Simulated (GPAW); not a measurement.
RbBr (Fm-3m), treated twice.

The database entry behind the starting cell differs from later determinations by our own check (about 0.5 % short), so it need not match the best structure at ambient conditions.

```cif
data_structure
_symmetry_space_group_name_H-M 'P 1'
_symmetry_Int_Tables_number 1
_cell_length_a 4.8465
_cell_length_b 4.8465
_cell_length_c 4.8465
_cell_angle_alpha 60.000
_cell_angle_beta 60.000
_cell_angle_gamma 60.000
_cell_volume 80.50
loop_
_atom_site_label
_atom_site_type_symbol
_atom_site_fract_x
_atom_site_fract_y
_atom_site_fract_z
_atom_site_occupancy
Rb1 Rb 0.00000 0.00000 0.00000 1
Br2 Br 0.50000 0.50000 0.50000 1
```

The cell and positions come from the Crystallography Open Database and are kept as given unless a step says otherwise.

The first (GPAW, G0W0 on PBE, PAW, 4×4×4 mesh, 171 bands, screening to 96 eV, Godby-Needs plasmon pole) moved the gap on the mesh from 4.37 eV to 6.74 eV.

Q: What gap does the second give (GPAW, G0W0 on PBE, extrapolated in the cutoff, PAW, 4×4×4 mesh, screening to 160 eV, Godby-Needs plasmon pole)?

7.01 eV, that is +0.27 eV from the first. 

These stock PAW sets were not made for GW; the filled d or f shell of Br lies in the frozen core, which bears on start and correction.

In the G0W0, extrapolated in the cutoff run levels were corrected at 1 k point alone, so a gap called «on the mesh» is the least over those, and an edge elsewhere would be missed.

Measured cost of this study's runs, whether or not they are used above (GPAW, PBE, RbBr, 2 atoms, cutoff 450 eV), all on 4 MPI ranks of Intel Xeon Platinum 8375C at 2.90GHz (Ice Lake), shared host:

| run | k-mesh | bands | screening cutoff | frequencies | wall time |
| --- | --- | --- | --- | --- | --- |
| SCF | 6×6×6 | – | – | – | 6 s |
| states at fixed density | 4×4×4 | 379 | – | – | 14 s |
| G0W0 | 4×4×4 | 171 | 96 eV | plasmon pole | 39 s |
| G0W0 | 4×4×4 | – | 160 eV | plasmon pole | 5.3 min |

Each time is that of one step. Some steps read the files of earlier runs, which need not all be listed here.

[Paths, hosts, dates, memory and timing lines, banners, echoed tables and standing remarks are left out of the program output.]

[Logs are printed without paths, hosts, clocks, repeated set-up lines and the standing remarks that a program may print on its own settings, such as how far it seeks lower states.]

[Runs of the session that timed out or met a known fault of the program may be left out.]

[Hosts, paths, dates, database ids (printed as entryN), source tags and the programs' standing remarks are cut or masked in the printed files.]
